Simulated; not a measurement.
In doubt: masses and optical values from hybrid runs of this build are listed as unsure (in some of the runs), which bears on the screening that GW takes from such a start.

Two G0W0 runs on In2S3 (R-3c).

Symmetry: R-3c, No. 167, trigonal system. Conventional cell: a = 6.561 Å, b = 6.561 Å, c = 17.570 Å, α = 90.00°, β = 90.00°, γ = 120.00°. Nearest to In lie 6 S at 2.55 to 2.69 Å. Nearest to S lie 4 In at 2.55 to 2.69 Å. Farther neighbours and most contacts between anions are not listed.

```
In S
1.0
     3.28050    1.89400    5.85667
    -3.28050    1.89400    5.85667
     0.00000   -3.78800    5.85667
In S
4 6
Cartesian
  0.0000 0.0000 6.2440
  0.0000 0.0000 2.5410
  0.0000 0.0000 11.3260
  0.0000 0.0000 15.0290
  -1.3326 1.8940 10.2492
  -0.9740 -2.1010 10.2492
  2.3065 0.2070 10.2492
  1.3326 -1.8940 7.3208
  0.9740 2.1010 7.3208
  -2.3065 -0.2070 7.3208
```

Geometry: measured cell, ions relaxed with LDA. The runs that relaxed it are not among those shown.

The first (start LDA, 2×2×2 mesh, 2576 empty bands, screening to 100 eV, PAW set soft_1 files; 1 × NVIDIA H100 80GB HBM3 (shared by 3 runs) with 4 threads of AMD EPYC 7R13 (Zen 3), shared host) gave, on its mesh: starting gap 0.48 eV, G0W0 gap 1.16 eV, RPA ε∞ (mean) 43.98, 61 s.

The second gave: starting gap 8.52 eV, G0W0 gap 3.87 eV, RPA ε∞ (mean) 3.09, 43 s.

Q: What was changed in the input? Choose among start, files, mesh, bands and cutoff, frequency model or another key.

Changed: start from LDA to Hartree-Fock and empty bands from 2576 to 495. A jump of this size in the start, with ε∞ moving the other way, marks another functional. Other changes could give like numbers; this is the one that was made.

Limits: not at the basis limit; mesh may overstate the screening; no spin-orbit coupling; coarse k mesh.

[Paths, hosts, dates, memory and timing lines, banners, echoed tables and standing remarks are left out of the program output.]

[Logs are printed without paths, hosts, clocks, repeated set-up lines and the standing remarks that a program may print on its own settings, such as how far it seeks lower states.]

[Runs of the session that timed out or met a known fault of the program may be left out.]

[Cells called generated may have been cut or substituted from an entry of the Crystallography Open Database or the Materials Project.]

[Hosts, paths, dates, database ids (printed as entryN), source tags and the programs' standing remarks are cut or masked in the printed files.]
